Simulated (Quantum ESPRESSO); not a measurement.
# Monolayer H-WS2: surface electronic structure, part 5 of 14

Wanted: the bands by layer, the work function or ionisation potential, and valence spectra of monolayer H-WS2.

What experiments report for this system:
- Spin–orbit splitting, valence band splitting at K: 0.42 eV (k-resolved PEEM (microARPES), EDC fits; transferred single layer on hBN flake, annealed in UHV). “Imaging microscopic electronic contrasts at the interface of single-layer WS2 with oxide and boron nitride substrates”, 2019, arxiv:1903.10400.
- Band energy, valence band maximum at K above the local valence band maximum at Gamma: 0.2 eV (k-resolved PEEM (microARPES), EDC fits; transferred single layer; same offset found on SiO2, TiO2 and hBN; one value quoted for all three substrates (hBN, SiO2, TiO2); bands strongly broadened on the oxides). “Imaging microscopic electronic contrasts at the interface of single-layer WS2 with oxide and boron nitride substrates”, 2019, arxiv:1903.10400.
- Band energy, top valence band at Gamma, binding energy below Fermi level: 1.91 eV (nanoARPES, EDC fit; single-layer region of CVD island on bilayer graphene/SiC; 300 K; Additional peak between bilayer WS2 bands, attributed to a single-layer region; energy relative to Fermi level depends on substrate and doping). “Nanoscale patterning of quasiparticle band alignment”, 2019, arxiv:1903.05345.

Quantum ESPRESSO 7.5; DFT, PBEsol, plane waves, ultrasoft GBRV pseudopotentials, scalar-relativistic (the session's first sound run).

So far, gap on the k-mesh (eV): step 2 (the crystal that the slab is cut from) 1.45; step 3 (relaxation) 1.97.

### 6. Projected DOS and spectra (continued)

The intensity has structure finer than the step of the table below, so its rows give means over 0.5 eV, whole bins alone (the curve runs from -16.8 to 1.45 eV). Peaks (eV: height): S K-beta -5.75: 63.4, -3.55: 82.9, -2.05: 100.0; S K-beta, E along x -5.75: 69.8, -3.55: 88.3, -2.05: 82.1; S K-beta, E along y -5.75: 69.8, -3.55: 88.3, -2.05: 82.1; S K-beta, E along z -4.45: 111, -2.05: 136; S L2,3 -12.55: 99.3, -4.45: 13.7.

Shapes are the site's partial DOS without matrix elements, which overweights lines from ligand s bands. Table of intensity by emission energy less the core level's binding energy, zero at the valence-band maximum; means over each step; values in % of the unpolarised maximum:

```csv
emission energy less the core level's binding energy (eV),S K-beta,"S K-beta, E along x","S K-beta, E along y","S K-beta, E along z","S L2,3",W L-beta5
-16.5,0.316,0.299,0.299,0.349,0.0761,8.78
-16.0,0.366,0.342,0.342,0.415,0.115,9.97
-15.5,0.466,0.414,0.414,0.570,0.266,11.4
-15.0,0.738,0.596,0.596,1.02,4.14,13.1
-14.5,1.10,0.931,0.931,1.44,8.08,15.2
-14.0,1.39,1.26,1.26,1.65,9.62,17.4
-13.5,1.76,1.63,1.63,2.02,17.4,19.6
-13.0,2.40,2.20,2.20,2.82,50.6,21.5
-12.5,2.43,2.04,2.04,3.20,84.5,22.8
-12.0,1.38,1.18,1.18,1.78,11.5,23.3
-11.5,1.00,0.947,0.947,1.12,0.676,23.4
-11.0,1.01,0.986,0.986,1.06,0.291,23.5
-10.5,1.12,1.12,1.12,1.14,0.168,24.1
-10.0,1.31,1.32,1.32,1.31,0.112,25.2
-9.5,1.59,1.61,1.61,1.55,0.0820,27.2
-9.0,2.00,2.05,2.05,1.91,0.0645,30.2
-8.5,2.65,2.75,2.75,2.47,0.0545,34.3
-8.0,3.79,3.99,3.99,3.40,0.0505,39.5
-7.5,6.28,6.77,6.77,5.29,0.0552,46.1
-7.0,14.3,16.0,16.0,10.9,0.203,53.8
-6.5,34.6,38.5,38.5,26.9,1.72,62.1
-6.0,56.8,62.8,62.8,44.6,2.50,70.6
-5.5,59.0,66.1,66.1,44.7,2.12,78.4
-5.0,54.6,55.6,55.6,52.7,2.11,85.4
-4.5,73.2,58.8,58.8,102,10.9,91.2
-4.0,69.5,64.1,64.1,80.3,3.16,95.6
-3.5,79.2,84.2,84.2,69.3,2.12,98.6
-3.0,66.9,69.7,69.7,61.4,0.969,99.9
-2.5,78.4,69.4,69.4,96.5,2.20,99.5
-2.0,96.6,79.6,79.6,131,3.94,97.4
-1.5,78.9,66.1,66.1,105,1.57,93.6
-1.0,55.3,49.6,49.6,66.6,1.22,87.8
-0.5,33.6,30.7,30.7,39.5,0.696,79.9
0.0,15.2,13.7,13.7,18.2,0.103,70.5
0.5,6.78,6.16,6.16,8.03,0.0208,60.4
1.0,4.07,3.69,3.69,4.83,0.0145,50.9
```

The spectra weight each projected shell by its atomic cross section (Dirac–Hartree–Slater) and angular factor, for linear light with the analyser at 30° from the polarisation. Broadening, on top of any smearing of the DOS itself: a Gaussian of 0.45 eV and a Lorentzian of 0.2 eV plus 0 times the binding energy (full widths). Each atom is damped by exp[−depth/(λ cos θ)], θ = 45° from the normal, λ from the universal curve. Curves are cut 10 eV under the photon energy, above any shell that the free atom's threshold puts out of reach, or at the lower edge of the window: 11.2 eV at 21.2 eV, 16.8 eV at 150 eV, 16.8 eV at 1486.7 eV, 16.8 eV at 5950 eV and 16.8 eV at 8047.8 eV. Dipole terms alone, which is rough above 3 keV; no background, satellites or final-state effects.

Share of each shell in the spectrum's area (%), by photon energy:

```csv
shell,21.2 eV,150 eV,1486.7 eV,5950 eV,8047.8 eV
S 3s,0.0,26.8,28.6,32.2,34.7
S 3p,39.1,66.7,14.7,3.7,2.9
W 6s,0.0,0.4,1.2,3.5,4.7
W 6p,0.7,0.1,1.0,2.7,3.4
W 5d,60.2,6.0,54.5,57.9,54.4
```

Cross sections used, in Mb an electron:

```csv
shell,21.2 eV,150 eV,1486.7 eV,5950 eV,8047.8 eV
S 3s,-,0.067,9.8e-4,3.4e-5,1.5e-5
S 3p,1.1,0.071,2.5e-4,2.5e-6,8.4e-7
W 6s,0.033,0.0060,2.4e-4,2.2e-5,1.2e-5
W 6p,0.24,0.0018,9.4e-5,7.3e-6,3.8e-6
W 5d,5.5,0.012,0.0015,4.8e-5,1.9e-5
```

### 7. Bands by layer

The bands are solved at chosen points on the fixed potential, and their plane-wave coefficients give each state's share by layer.

Contents of bands.in:

```
&control
  calculation = 'bands'
  prefix = 'pes'
  outdir = './tmp'
  pseudo_dir = './pp'
  verbosity = 'high'
/
&system
  ibrav = 0
  nat = 3
  ntyp = 2
  ecutwfc = 40.0
  ecutrho = 200.0
  occupations = 'smearing'
  nbnd = 21
  smearing = 'fd'
  degauss = 0.00147
/
&electrons
  conv_thr = 1.8e-08
  mixing_beta = 0.3
  electron_maxstep = 120
  mixing_mode = 'local-TF'
  diago_full_acc = .true.
/
ATOMIC_SPECIES
S 32.0600 s_pbesol_v1.4.uspp.F.UPF
W 183.8400 w_pbesol_v1.2.uspp.F.UPF
CELL_PARAMETERS angstrom
 3.114855210 0.000000000 0.000000000
 -1.557427610 2.697543740 0.000000000
 0.000000000 0.000000000 18.118171630
ATOMIC_POSITIONS crystal
S 0.333333330 0.666666670 0.587019530
W 0.666666670 0.333333330 0.499998010
S 0.333333330 0.666666670 0.412976350
K_POINTS crystal
48
 0.33333333 0.33333333 0.00000000 1
 0.31666667 0.31666667 0.00000000 1
 0.30000000 0.30000000 0.00000000 1
 0.28333333 0.28333333 0.00000000 1
 0.26666667 0.26666667 0.00000000 1
 0.25000000 0.25000000 0.00000000 1
 ! [... 40 more points ...]
 0.36666667 0.26666667 0.00000000 1
 0.35000000 0.30000000 0.00000000 1
```

Launch:

```sh
OMP_NUM_THREADS=1 mpirun -n 4 pw.x -nk 4 -in bands.in > bands.out
```

The program printed:

```text
[banner, memory and clock lines left out]
Program PWSCF v.7.5 starts

          URL

     Atomic positions and unit cell read from directory:
     ./tmp/pes.save/

     Message from routine setup:
     using ibrav=0 with symmetry is DISCOURAGED, use correct ibrav instead

     G-vector sticks info

     bravais-lattice index     =            0
     lattice parameter (alat)  =       5.8862  a.u.
     unit-cell volume          =    1027.3474 (a.u.)^3
     number of atoms/cell      =            3
     number of atomic types    =            2
     number of electrons       =        26.00
     number of Kohn-Sham states=           21
     kinetic-energy cutoff     =      40.0000  Ry
     charge density cutoff     =     200.0000  Ry
     Exchange-correlation= SLA  PW   PSX  PSC
                           (   1   4  10   8   0   0   0)

     celldm(1)=   5.886223  celldm(2)=   0.000000  celldm(3)=   0.000000
     celldm(4)=   0.000000  celldm(5)=   0.000000  celldm(6)=   0.000000

     crystal axes: (cart. coord. in units of alat)
               a(1) = (   1.000000   0.000000   0.000000 )
               a(2) = (  -0.500000   0.866025   0.000000 )
               a(3) = (   0.000000   0.000000   5.816698 )

     reciprocal axes: (cart. coord. in units 2 pi/alat)
               b(1) = (  1.000000  0.577350 -0.000000 )
               b(2) = (  0.000000  1.154701  0.000000 )
               b(3) = (  0.000000 -0.000000  0.171919 )

     PseudoPot. # 1 for S  read from file:
     ./pp/s_pbesol_v1.4.uspp.F.UPF
     Pseudo is Ultrasoft + core correction, Zval =  6.0
     Generated by new atomic code, or converted to UPF format
     Using radial grid of  907 points,  6 beta functions with:
                l(1) =   0
                l(2) =   0
                l(3) =   1
                l(4) =   1
                l(5) =   2
                l(6) =   2
     Q(r) pseudized with  8 coefficients,  rinner =    1.300   1.300   1.300
                                                       1.300   1.300

     PseudoPot. # 2 for W  read from file:
     ./pp/w_pbesol_v1.2.uspp.F.UPF
     Pseudo is Ultrasoft + core correction, Zval = 14.0
     Generated by new atomic code, or converted to UPF format
     Using radial grid of  923 points,  8 beta functions with:
                l(1) =   0
                l(2) =   0
                l(3) =   0
                l(4) =   1
                l(5) =   1
                l(6) =   2
                l(7) =   2
                l(8) =   3
     Q(r) pseudized with  6 coefficients,  rinner =    1.350   1.350   1.350
                                                       1.350   1.350   1.350
                                                       1.350

     atomic species   valence    mass     pseudopotential
     S                 6.00    32.06000     S ( 1.00)
     W                14.00   183.84000     W ( 1.00)

     12 Sym. Ops. (no inversion) found

                                    s                        frac. trans.

      isym =  1     identity

 cryst.   s( 1) = (     1          0          0      )
                  (     0          1          0      )
                  (     0          0          1      )

 cart.    s( 1) = (  1.0000000  0.0000000  0.0000000 )
                  (  0.0000000  1.0000000  0.0000000 )
                  (  0.0000000  0.0000000  1.0000000 )

      isym =  2     180 deg rotation - cart. axis [0,1,0]

 cryst.   s( 2) = (    -1          0          0      )
                  (     1          1          0      )
                  (     0          0         -1      )

 cart.    s( 2) = ( -1.0000000 -0.0000000  0.0000000 )
                  (  0.0000000  1.0000000  0.0000000 )
                  (  0.0000000  0.0000000 -1.0000000 )

      isym =  3     120 deg rotation - cryst. axis [0,0,1]

 cryst.   s( 3) = (     0          1          0      )
                  (    -1         -1          0      )
                  (     0          0          1      )

 cart.    s( 3) = ( -0.5000000 -0.8660254  0.0000000 )
                  (  0.8660254 -0.5000000  0.0000000 )
                  (  0.0000000  0.0000000  1.0000000 )

      isym =  4     120 deg rotation - cryst. axis [0,0,-1]

 cryst.   s( 4) = (    -1         -1          0      )
                  (     1          0          0      )
                  (     0          0          1      )

 cart.    s( 4) = ( -0.5000000  0.8660254  0.0000000 )
                  ( -0.8660254 -0.5000000  0.0000000 )
                  (  0.0000000  0.0000000  1.0000000 )

      isym =  5     180 deg rotation - cryst. axis [1,-1,0]

 cryst.   s( 5) = (     0         -1          0      )
[...]
cart.    s( 5) = (  0.5000000 -0.8660254  0.0000000 )
[...]
isym =  6     180 deg rotation - cryst. axis [2,1,0]

 cryst.   s( 6) = (     1          1          0      )
[...]
cart.    s( 6) = (  0.5000000  0.8660254  0.0000000 )
[...]
isym =  7     inv. 180 deg rotation - cart. axis [0,0,1]

 cryst.   s( 7) = (     1          0          0      )
[...]
cart.    s( 7) = (  1.0000000  0.0000000  0.0000000 )
[...]
isym =  8     inv. 180 deg rotation - cart. axis [1,0,0]

 cryst.   s( 8) = (    -1          0          0      )
[...]
cart.    s( 8) = ( -1.0000000 -0.0000000  0.0000000 )
[...]
isym =  9     inv.  60 deg rotation - cryst. axis [0,0,1]

 cryst.   s( 9) = (    -1         -1          0      )
[...]
cart.    s( 9) = ( -0.5000000  0.8660254  0.0000000 )
[...]
isym = 10     inv.  60 deg rotation - cryst. axis [0,0,-1]

 cryst.   s(10) = (     0          1          0      )
[...]
cart.    s(10) = ( -0.5000000 -0.8660254  0.0000000 )
[...]
isym = 11     inv. 180 deg rotation - cryst. axis [0,1,0]

 cryst.   s(11) = (     1          1          0      )
                  (     0         -1          0      )
                  (     0          0          1      )

 cart.    s(11) = (  0.5000000  0.8660254  0.0000000 )
                  (  0.8660254 -0.5000000  0.0000000 )
                  (  0.0000000  0.0000000  1.0000000 )

      isym = 12     inv. 180 deg rotation - cryst. axis [1,1,0]

 cryst.   s(12) = (     0         -1          0      )
                  (    -1          0          0      )
                  (     0          0          1      )

 cart.    s(12) = (  0.5000000 -0.8660254  0.0000000 )
                  ( -0.8660254 -0.5000000  0.0000000 )
                  (  0.0000000  0.0000000  1.0000000 )

   Cartesian axes

[...]
k(   10) = (   0.1833333   0.3175426   0.0000000), wk =   0.0416667
        k(   11) = (   0.1666667   0.2886751   0.0000000), wk =   0.0416667
        k(   12) = (   0.1500000   0.2598076   0.0000000), wk =   0.0416667
        k(   13) = (   0.1333333   0.2309401   0.0000000), wk =   0.0416667
        k(   14) = (   0.1166667   0.2020726   0.0000000), wk =   0.0416667
        k(   15) = (   0.1000000   0.1732051   0.0000000), wk =   0.0416667
        k(   16) = (   0.0833333   0.1443376   0.0000000), wk =   0.0416667
[...]
cryst. coord.
[...]
k(   41) = (   0.4666667   0.0666667   0.0000000), wk =   0.0416667
        k(   42) = (   0.4500000   0.1000000   0.0000000), wk =   0.0416667
        k(   43) = (   0.4333333   0.1333333   0.0000000), wk =   0.0416667
        k(   44) = (   0.4166667   0.1666667   0.0000000), wk =   0.0416667
        k(   45) = (   0.4000000   0.2000000   0.0000000), wk =   0.0416667
        k(   46) = (   0.3833333   0.2333333   0.0000000), wk =   0.0416667
        k(   47) = (   0.3666667   0.2666667   0.0000000), wk =   0.0416667
        k(   48) = (   0.3500000   0.3000000   0.0000000), wk =   0.0416667

     Dense  grid:    48989 G-vectors     FFT dimensions: (  27,  27, 160)

     Smooth grid:    35135 G-vectors     FFT dimensions: (  24,  24, 144)

     Dynamical RAM for                 wfc:       1.41 MB

     Dynamical RAM for     wfc (w. buffer):       1.41 MB

     Dynamical RAM for           str. fact:       1.50 MB

     Dynamical RAM for           local pot:       0.00 MB

     Dynamical RAM for          nlocal pot:       4.15 MB

     Dynamical RAM for                qrad:       5.45 MB

     Dynamical RAM for          rho,v,vnew:       4.91 MB

     Dynamical RAM for           G-vectors:       3.07 MB

     Dynamical RAM for          h,s,v(r/c):       0.08 MB

     Dynamical RAM for          <psi|beta>:       0.02 MB

     Dynamical RAM for                 psi:       2.81 MB

     Dynamical RAM for                hpsi:       2.81 MB

     Dynamical RAM for                spsi:       2.81 MB

     Dynamical RAM for      wfcinit/wfcrot:       2.82 MB

     Dynamical RAM for           addusdens:      71.57 MB

     The potential is recalculated from file :
     ./tmp/pes.save/charge-density

     negative rho (up, down):  6.772E-02 0.000E+00
     Starting wfcs are   21 randomized atomic wfcs

     Band Structure Calculation
     Davidson diagonalization with overlap

     Computing kpt #:     1  of    12 on this pool

     Computing kpt #:     2  of    12 on this pool

     Computing kpt #:     3  of    12 on this pool

     Computing kpt #:     4  of    12 on this pool

     Computing kpt #:     5  of    12 on this pool

     Computing kpt #:     6  of    12 on this pool

     Computing kpt #:     7  of    12 on this pool

     Computing kpt #:     8  of    12 on this pool

     Computing kpt #:     9  of    12 on this pool

     Computing kpt #:    10  of    12 on this pool

     Computing kpt #:    11  of    12 on this pool

     Computing kpt #:    12  of    12 on this pool

     ethr =  6.92E-11,  avg # of iterations = 56.3

     End of band structure calculation

          k = 0.3333 0.5774 0.0000 (  4410 PWs)   bands (ev):

   -73.7232 -38.1281 -38.0877 -37.9610 -12.1211 -12.1088  -5.8877  -5.4152
    -4.5328  -3.7775  -3.2445  -2.3466   0.1474   2.2300   3.3670   4.3529
     6.0679   6.7322   7.3831   9.4532  10.7603

          k = 0.3167 0.5485 0.0000 (  4414 PWs)   bands (ev):

   -73.7233 -38.1359 -38.0779 -37.9612 -12.1345 -12.1164  -5.8664  -5.4736
    -4.4597  -3.7644  -3.2657  -2.3197   0.1055   2.2824   3.3835   4.3169
     6.0293   6.7013   7.4663   9.4299  10.6046

          k = 0.3000 0.5196 0.0000 (  4406 PWs)   bands (ev):

   -73.7236 -38.1477 -38.0587 -37.9623 -12.1795 -12.1377  -5.8006  -5.5890
    -4.2966  -3.7285  -3.3244  -2.2416  -0.0085   2.4160   3.4249   4.2094
     5.9290   6.6935   7.6379   9.3400  10.2220

          k = 0.2833 0.4907 0.0000 (  4406 PWs)   bands (ev):

   -73.7242 -38.1562 -38.0375 -37.9643 -12.2597 -12.1726  -5.6939  -5.6873
    -4.1328  -3.6526  -3.4040  -2.1258  -0.1623   2.5685   3.4773   4.0540
     5.7924   6.7596   7.8407   9.1743   9.7742

          k = 0.2667 0.4619 0.0000 (  4404 PWs)   bands (ev):

   -73.7250 -38.1596 -38.0156 -37.9671 -12.3751 -12.2205  -5.7545  -5.5318
    -4.0424  -3.5006  -3.4856  -1.9881  -0.3218   2.6634   3.5253   3.8963
     5.6442   6.8944   8.0565   8.9466   9.3460

          k = 0.2500 0.4330 0.0000 (  4398 PWs)   bands (ev):

   -73.7261 -38.1572 -37.9938 -37.9708 -12.5232 -12.2800  -5.7661  -5.3324
    -4.0401  -3.5575  -3.2764  -1.8410  -0.4632   2.6469   3.5531   3.7706
     5.5031   7.0836   8.2285   8.6738   9.0051

          k = 0.2333 0.4041 0.0000 (  4402 PWs)   bands (ev):

   -73.7274 -38.1488 -37.9754 -37.9726 -12.6993 -12.3489  -5.7281  -5.0949
    -4.1002  -3.6075  -3.0205  -1.6937  -0.5744   2.5309   3.5486   3.6636
     5.3790   7.3132   8.1637   8.3696   8.8443

          k = 0.2167 0.3753 0.0000 (  4400 PWs)   bands (ev):

   -73.7290 -38.1345 -37.9808 -37.9521 -12.8969 -12.4250  -5.6469  -4.8256
    -4.2035  -3.6285  -2.7568  -1.5535  -0.6548   2.3749   3.5076   3.5411
     5.2703   7.5458   7.8968   8.0475   8.6458

          k = 0.2000 0.3464 0.0000 (  4402 PWs)   bands (ev):

[...]
5.1648   7.4622   7.7215   7.9011   8.3575

          k = 0.1833 0.3175 0.0000 (  4400 PWs)   bands (ev):

[...]
5.0465   7.1382   7.4022   8.0342   8.1545

          k = 0.1667 0.2887 0.0000 (  4396 PWs)   bands (ev):

[...]
4.9028   6.8157   7.0963   7.7576   8.3464

          k = 0.1500 0.2598 0.0000 (  4384 PWs)   bands (ev):

[...]
4.7290   6.5140   6.8085   7.4847   8.4840

          k = 0.1333 0.2309 0.0000 (  4370 PWs)   bands (ev):

[...]
4.5278   6.2383   6.5422   7.2304   8.4936

          k = 0.1167 0.2021 0.0000 (  4358 PWs)   bands (ev):

[...]
4.3071   5.9908   6.3005   6.9956   8.2791

          k = 0.1000 0.1732 0.0000 (  4346 PWs)   bands (ev):

[...]
4.0776   5.7725   6.0864   6.7788   7.8801

          k = 0.0833 0.1443 0.0000 (  4334 PWs)   bands (ev):

[...]
3.8519   5.5838   5.9020   6.5748   7.4325

[...]
k = 0.4667 0.3464 0.0000 (  4402 PWs)   bands (ev):

[...]
4.7519   5.4838   8.0930   8.2540   9.3618

          k = 0.4500 0.3753 0.0000 (  4408 PWs)   bands (ev):

[...]
4.5856   5.5888   8.4915   8.5043   9.3807

          k = 0.4333 0.4041 0.0000 (  4414 PWs)   bands (ev):

[...]
4.8374   5.7301   8.7541   8.9813   9.4011

          k = 0.4167 0.4330 0.0000 (  4424 PWs)   bands (ev):

[...]
5.1215   5.9017   8.8184   9.4011   9.4920

          k = 0.4000 0.4619 0.0000 (  4436 PWs)   bands (ev):

   -73.7243 -38.1863 -38.0045 -37.9649 -12.2655 -12.1877  -6.0071  -5.6369
    -4.2597  -3.3873  -3.0671  -2.1535  -0.1957   2.7736   3.7344   4.0591
     5.4117   6.0955   8.5239   9.4183   9.7362

          k = 0.3833 0.4907 0.0000 (  4426 PWs)   bands (ev):

   -73.7239 -38.1704 -38.0301 -37.9634 -12.2112 -12.1581  -5.8225  -5.7331
    -4.2633  -3.4117  -3.3519  -2.2079  -0.0914   2.5911   3.5672   4.1575
     5.6781   6.3006   8.1399   9.4221  10.0604

          k = 0.3667 0.5196 0.0000 (  4420 PWs)   bands (ev):

   -73.7235 -38.1535 -38.0553 -37.9619 -12.1647 -12.1332  -5.8137  -5.6370
    -4.3339  -3.6500  -3.3053  -2.2700   0.0181   2.4153   3.4519   4.2505
     5.8906   6.5015   7.7756   9.4285  10.3750

          k = 0.3500 0.5485 0.0000 (  4408 PWs)   bands (ev):

   -73.7233 -38.1369 -38.0770 -37.9611 -12.1327 -12.1157  -5.8680  -5.4811
    -4.4623  -3.7552  -3.2628  -2.3237   0.1095   2.2815   3.3870   4.3231
     6.0242   6.6668   7.4934   9.4425  10.6382

     XML data file, pseudopotentials, collected wavefunctions

                                        0.00s GPU  (     654 calls)
```

The job ended after 12 s (4 MPI ranks of Intel Xeon 6975P-C (Granite Rapids), shared host; 49 s of CPU time).

A(k,E), total over k along the path and E. Zero: valence-band maximum.

Ten even steps from '0' (0.03 eV⁻¹) to '9' (4.29 eV⁻¹), each cell a mean:
```
001222100245554210001134322200
000001220011211001222222332000
221100012100100122212233343222
123442101333333321222234333321
222224444579998644223543332122
122221234532123444443100001221
210012222100000112110000000012
000000000000000000000000000000
000000000000000000000000000000
000000000000000000000000000000
221000000122222110000000001222
001222223211111222100112222100
000012333333333222344554200000
000222211234444334543211220000
222112224433432354222222343222
210122113356666312221111112112
332321233331113321012222222433
345433332200000133100111112233
233234321000000013433222222332
210122210000000000233221111112
322322220000000001211122222123
344321012100000122122000012443
```
Columns: k along the path (Å⁻¹) from 0 to 3.18; rows upwards: E (eV) from -6.17 to 5.38.

(Continued in part 6 of 14.)

[Logs are printed without paths, hosts, clocks, repeated set-up lines and the standing remarks that a program may print on its own settings, such as how far it seeks lower states.]

[Hosts, paths, dates, database ids (printed as entryN), source tags and the programs' standing remarks are cut or masked in the printed files.]

[Maps of the electrostatic potential energy from the unnamed code leave out the sawtooth potential of an applied field or a dipole correction, so their vacuum need not be flat; work functions include it.]
